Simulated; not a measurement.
## MoS2 (2H monolayer): band gap by G0W0 on PBE

Aim: the quasiparticle gap of MoS2 (2H monolayer), starting from PBE.

Calculated with an electronic-structure code; PBE, then G0W0 on it, plane waves, PAW.

**The experiments to reproduce.**

- Gap 2.18 ± 0.005 eV: quasiparticle gap at K, A series, from Rydberg series fit; photocurrent spectroscopy with Keldysh exciton fit; 5 K; monolayer (hBN-encapsulated monolayer phototransistor) (“Excitons, trions and Rydberg states in monolayer MoS2 revealed by low temperature photocurrent spectroscopy”, 2020, arxiv:2004.02526).

- Gap 2.75 eV: quasiparticle (electronic) gap from STS, without graphene; scanning tunnelling spectroscopy; 77 K; monolayer (“Slow cooling and efficient extraction of C-exciton hot carriers in MoS2 monolayer”, 2017, pmc:5227064).

- Gap 1.9 eV: optical gap from PL peak energy, single layer; micro-photoluminescence, 532 nm excitation; monolayer (exfoliated pristine flake suspended over etched square in Si3N4) (“Ultraviolet-Ozone Treatment: An Effective Method for Fine-Tuning Optical and Electrical Properties of Suspended and Substrate-Supported MoS2”, 2023, pmc:10708269).

- Gap 2 eV: quasiparticle gap from STS, about 4 nm away from grain boundary; scanning tunnelling spectroscopy; 300 K; monolayer on HOPG (“Evolution of Metastable Defects and Its Effect on the Electronic Properties of MoS2 Films”, 2018, pmc:5928116).

- Gap 1.82 eV: direct-gap emission peak from PL (optical, includes excitonic effects); photoluminescence spectroscopy; monolayer (exfoliated flake plasma-etched down to monolayer on SiO2/Si) (“Topography preserved microwave plasma etching for top-down layer engineering in MoS2 and other van der Waals materials”, 2016, arxiv:1612.04125).

This is a selection; 32 further reports are not listed.

This is a report of a sequence of runs, with most program output left out.

## Step 1: The starting structure

The cell holds 3 atoms: 1 Mo and 2 S. Cell: a = 3.154 Å, b = 3.154 Å, c = 29.500 Å, α = 90.0°, β = 90.0°, γ = 120.0°. Vacuum lies along c.

The structure was relaxed with PBE-D3(BJ). The runs that relaxed it are not among those shown. The default PAW set here is soft_2. Its files were made with PBE. The Coulomb interaction is cut off across the vacuum.

## Step 2: Bands along the symmetry lines

Levels along a band path, at the cheap level, show where the edges lie and whether the meshes to come will hold them.

This step: DFT, PBE, plane waves, PAW.

input.yaml reads:

```yaml
crystal:
  lattice:
    - [3.1539850766, 0.0, 0.0]
    - [-1.5769925383, 2.7314311995, 0.0]
    - [0.0, 0.0, 29.5]
  atoms:
    - { symbol: Mo, position: [0.3333333333, 0.6666666667, 0.5] }
    - { symbol: S, position: [0.6666666667, 0.3333333333, 0.553136382] }
    - { symbol: S, position: [0.6666666667, 0.3333333333, 0.446863618] }
  periodic: [true, true, false]
kpoints:
  mp_grid: { grid: [9, 9, 1] }
  band_path:
    path:
      - [0, 0, 0]
      - [0.5, 0, 0]
      - [0.3333333333333, 0.3333333333333, 0]
      - [0, 0, 0]
    npoints: 10
hamiltonian:
  xc: pbe
scf:
  occupations: { method: fermi_dirac, width: 0.02 }
  n_extra_bands: 5
output:
  eigenvalues: true
  write_density: true
  write_potential: true
  elf: true
  volumetric_format: npy
```

Launch:

```
dft run input.yaml --threads 3 --pin off --max-ram 92160MiB --backend cuda --events-out ev --progress --plain --runs-dir out --devices 1 --max-vram 13GiB  # rebuilt from the run's record
```

The job ended after 6.6 s (1 × NVIDIA H100 80GB HBM3 (shared by 6 runs) with 3 threads of AMD EPYC 7R13 (Zen 3), shared host; peak memory 0.96 GiB).

This step gave:

* filled bands: 13
* gap: 1.777 eV
* valence top at: K
* conduction bottom at: K
* least direct gap: 1.777 eV
* cell height: 29.5 Å
* thickness between outer atoms: 3.135 Å
* ionisation potential (top face): 5.920 eV
* electron affinity (top face): 4.143 eV

The gap is direct, at (0.333, 0.333, 0.000).

The electronic bands at the labelled points (eV, zero at the top of the highest nominally filled band):

```
  point  band 10  band 11  band 12  band 13  band 14  band 15  band 16  band 17
      Γ    -1.85    -1.45    -1.45    -0.08     2.84     2.84     3.08     3.08
halfway    -2.46    -1.72    -1.35    -0.76     2.17     2.41     2.97     3.86
      M    -3.15    -1.93    -0.90    -0.64     2.35     2.85     3.91     4.37
halfway    -3.16    -2.35    -1.93    -0.30     2.23     3.13     3.51     4.48
      K    -3.55    -2.92    -2.20     0.00     1.78     3.04     3.62     5.00
halfway    -3.22    -1.93    -1.05    -0.80     1.93     2.54     2.73     4.25
      Γ    -1.85    -1.45    -1.45    -0.08     2.84     2.84     3.08     3.08
```

ELF in the ca plane at fractional y = 0.333, with atoms of S within 0.2 Å of it. It is the smooth field of the valence electrons, not physical close to the nuclei.

Values, 5 rows by 16 columns, each cell a mean:
```
0.00 0.00 0.00 0.00 0.02 0.34 0.83 0.75 0.44 0.46 0.75 0.82 0.32 0.02 0.00 0.00
0.00 0.00 0.00 0.00 0.04 0.52 0.91 0.31 0.49 0.51 0.32 0.91 0.51 0.04 0.00 0.00
0.00 0.00 0.00 0.00 0.02 0.34 0.82 0.73 0.44 0.46 0.73 0.82 0.33 0.02 0.00 0.00
0.00 0.00 0.00 0.00 0.00 0.04 0.26 0.43 0.26 0.26 0.43 0.25 0.04 0.00 0.00 0.00
0.00 0.00 0.00 0.00 0.00 0.03 0.24 0.41 0.25 0.25 0.41 0.23 0.03 0.00 0.00 0.00
```
Columns run along c (16.0 Å, from fractional 0.20 to 0.74 of the cell), rows up along a (3.2 Å). Atoms in or near the plane, at fractional coordinates: S at (0.55, 0.67), S at (0.45, 0.67).

Valence density in the ca plane at fractional y = 0.333, with atoms of S within 0.2 Å of it. It is the smooth field of the valence electrons, not physical close to the nuclei.

Ten even steps from '0' (0.0 e/Å³) to '9' (1.2 e/Å³), each cell a mean:
```
00000000000000000136775323467742000000000000
00000000000000000279797322598894100000000000
00000000000000000387277322683495100000000000
00000000000000000269897322588884100000000000
00000000000000000135664333456641000000000000
00000000000000000011223465322210000000000000
00000000000000000001112486321100000000000000
00000000000000000012233354333210000000000000
```
Columns run along c (16.0 Å, from fractional 0.20 to 0.74 of the cell), rows up along a (3.2 Å). Atoms in or near the plane, at fractional coordinates: S at (0.55, 0.67), S at (0.45, 0.67).

## Step 3: G0W0 on the 9×9×1 mesh

G0W0 replaces the xc potential by the self-energy, built once from these orbitals. Only a window of levels is corrected, while the sums run over the empty bands that the input names.

This step: G0W0 on PBE, plane waves, PAW.

input.yaml, the sections that differ from step 2:

```yaml
kpoints:
  mp_grid: { grid: [9, 9, 1] }
scf:
  occupations: { method: fixed }
  convergence: { dr2_threshold: 1.0e-10 }
gw:
  n_empty_bands: 337
  ecut_chi: 70.0
  qp_bands: [v2, c2]
  qp_kpoints: band_edges
  screening: { model: contour_deformation }
# crystal, hamiltonian: as in step 2
# output: removed
```

The job ended after 97 s (1 × NVIDIA H100 80GB HBM3 (shared by 6 runs) with 3 threads; peak memory 1.7 GiB).

Numbers from this step:

| Item | Value |
| --- | --- |
| bands summed | 350 |
| plane waves in the screening matrix | 329 |
| q-points in the mesh | 81 |
| G0W0 gap on the mesh | 2.534 eV |
| k of the valence top | 0.3333, 0.3333, 0 |
| k of the conduction bottom | 0.3333, 0.3333, 0 |
| starting gap on the mesh | 1.777 eV |
| Z at the valence top | 0.7237 |
| Z at the conduction bottom | 0.7208 |
| least direct G0W0 gap on the computed points | 2.534 eV |

The gap on the mesh goes from 1.78 eV to 2.53 eV, a correction of +0.76 eV. Between the two edge states, bare exchange in place of the xc potential would open the gap by 4.77 eV, and correlation takes back 4.01 eV.

Limits: finite bands, cutoff and mesh; coarse mesh for a sheet; no spin-orbit coupling. v1 is the top filled band, c1 the lowest empty one. The levels before and after the correction (eV, zero at the valence-band top of each column):

```
           conduction bottom  valence top
Kohn-Sham               1.78         0.00
     G0W0               2.53         0.00
```

```
                        level  occupation  energy (eV)
Kohn-Sham  (0.333 0.333 0) v2           2       -2.199
Kohn-Sham  (0.333 0.333 0) v1           2        0.000
Kohn-Sham  (0.333 0.333 0) c1           0        1.777
Kohn-Sham  (0.333 0.333 0) c2           0        3.036
     G0W0  (0.333 0.333 0) v2           2       -2.512
     G0W0  (0.333 0.333 0) v1           2        0.000
     G0W0  (0.333 0.333 0) c1           0        2.534
     G0W0  (0.333 0.333 0) c2           0        3.776
```

How the two edges are built up, in eV (the quasiparticle level is the starting level plus Σx plus Σc less Vxc):

```
 run               edge  start      Σx     Σc     Vxc     Z     QP
G0W0        valence top  -5.92  -19.26   0.46  -18.86  0.72  -5.85
G0W0  conduction bottom  -4.14  -16.21  -3.55  -20.58  0.72  -3.32
```

## Step 4: What spin-orbit coupling does to the gap

The many-body steps leave out spin-orbit coupling, so its effect is taken from a two-component run, with twice the bands.

This step: DFT, PBE with spin-orbit coupling, plane waves, PAW.

input.yaml, the sections that differ from step 3:

```yaml
kpoints:
  mp_grid: { grid: [9, 9, 1] }
  band_path:
    path: [[0.0, 0.0, 0.0], [0.5, 0.0, 0.0], [0.3333333333, 0.3333333333, 0.0]]
    npoints: 1
scf:
  occupations: { method: fixed }
  n_extra_bands: 10
magnetization:
  noncollinear: true
  spin_orbit: true
output:
  eigenvalues: true
# crystal, hamiltonian: as in step 3
# gw: removed
```

Elapsed: 7.1 s, on 1 × NVIDIA H100 80GB HBM3 (shared by 6 runs) with 3 threads; peak memory 0.99 GiB.

This step gave:

```yaml
gap: 1.699 eV
valence_top_at: K
conduction_bottom_at: K
least_direct_gap: 1.699 eV
cell_height: 29.5 Å
thickness_between_outer_atoms: 3.135 Å
ionisation_potential_top_face: 5.845 eV
electron_affinity_top_face: 4.146 eV
```

The gap stands −0.08 eV against PBE.

With spin-orbit coupling the PBE gap goes from 1.777 eV to 1.699 eV, a change of −0.078 eV, read at the same corners and edge points and on the mesh. Added to the G0W0 gap, 2.534 eV, it gives 2.456 eV.

## Step 5: What came out

```
PBE gap                    : 1.78 eV, direct
G0W0 gap on the mesh       : 2.53 eV, from k = (0.333, 0.333, 0.000) to k = (0.333, 0.333, 0.000)
with the spin-orbit change : 2.46 eV
GW settings                : 9×9×1 mesh, 337 empty bands, screening to 70 eV
known limits               : not at the basis limit; coarse mesh for a sheet
```

What this shows: G0W0 changes the gap by +0.76 eV, from 1.78 eV to 2.53 eV on the mesh: the valence edge shifts by +0.07 eV and the conduction edge by +0.82 eV on the run's own scale; in a sheet such absolute shifts are far from their band limit. Z is 0.72 and 0.72 at the edges, as usual for well-defined quasiparticles. The GW step took 97 s, about 15 times the 6.6 s of the PBE step. The run is at finite bands, cutoff and mesh; with a second rung (148 bands and 38 eV gave 2.55 eV, 350 bands and 70 eV 2.53 eV), a line in one over the bands estimates the limit at 2.52 eV on this mesh. Against experiment, by G0W0@PBE with the spin-orbit change: the gap of 2.46 eV lies +0.28 eV from the measured 2.18 ± 0.005 eV (electronic, 5 K, hBN-encapsulated, 2020); the gap of 2.46 eV lies −0.29 eV from the measured 2.75 eV (electronic, 77 K, 2017); the direct gap of 2.46 eV lies +0.56 eV from the measured 1.9 eV (exciton, suspended, 2023); the gap of 2.46 eV lies +0.46 eV from the measured 2 eV (electronic, 300 K, on HOPG, 2018); the direct gap of 2.46 eV lies +0.64 eV from the measured 1.82 eV (exciton, 2016). An exciton line or allowed optical edge lies below the quasiparticle gap by the binding energy; a forbidden edge can push the onset above it. The computed sheet is free-standing; a substrate or cover screens it further and lowers both gap and binding, while the exciton line moves little. The step to the limit would move the fundamental gap by −0.01 eV. The calculation has static nuclei and no excitons; a measured gap holds zero-point and thermal motion, which mostly lowers it. The mesh in the plane is coarse for a sheet; gap and any exciton binding can still move on denser ones.

[Paths, hosts, dates, memory and timing lines, banners, echoed tables and standing remarks are left out of the program output.]

[Logs are printed without paths, hosts, clocks, repeated set-up lines and the standing remarks that a program may print on its own settings, such as how far it seeks lower states.]

[Runs of the session that timed out or met a known fault of the program may be left out.]

[Cells called generated may have been cut or substituted from an entry of the Crystallography Open Database or the Materials Project.]

[Hosts, paths, dates, database ids (printed as entryN), source tags and the programs' standing remarks are cut or masked in the printed files.]
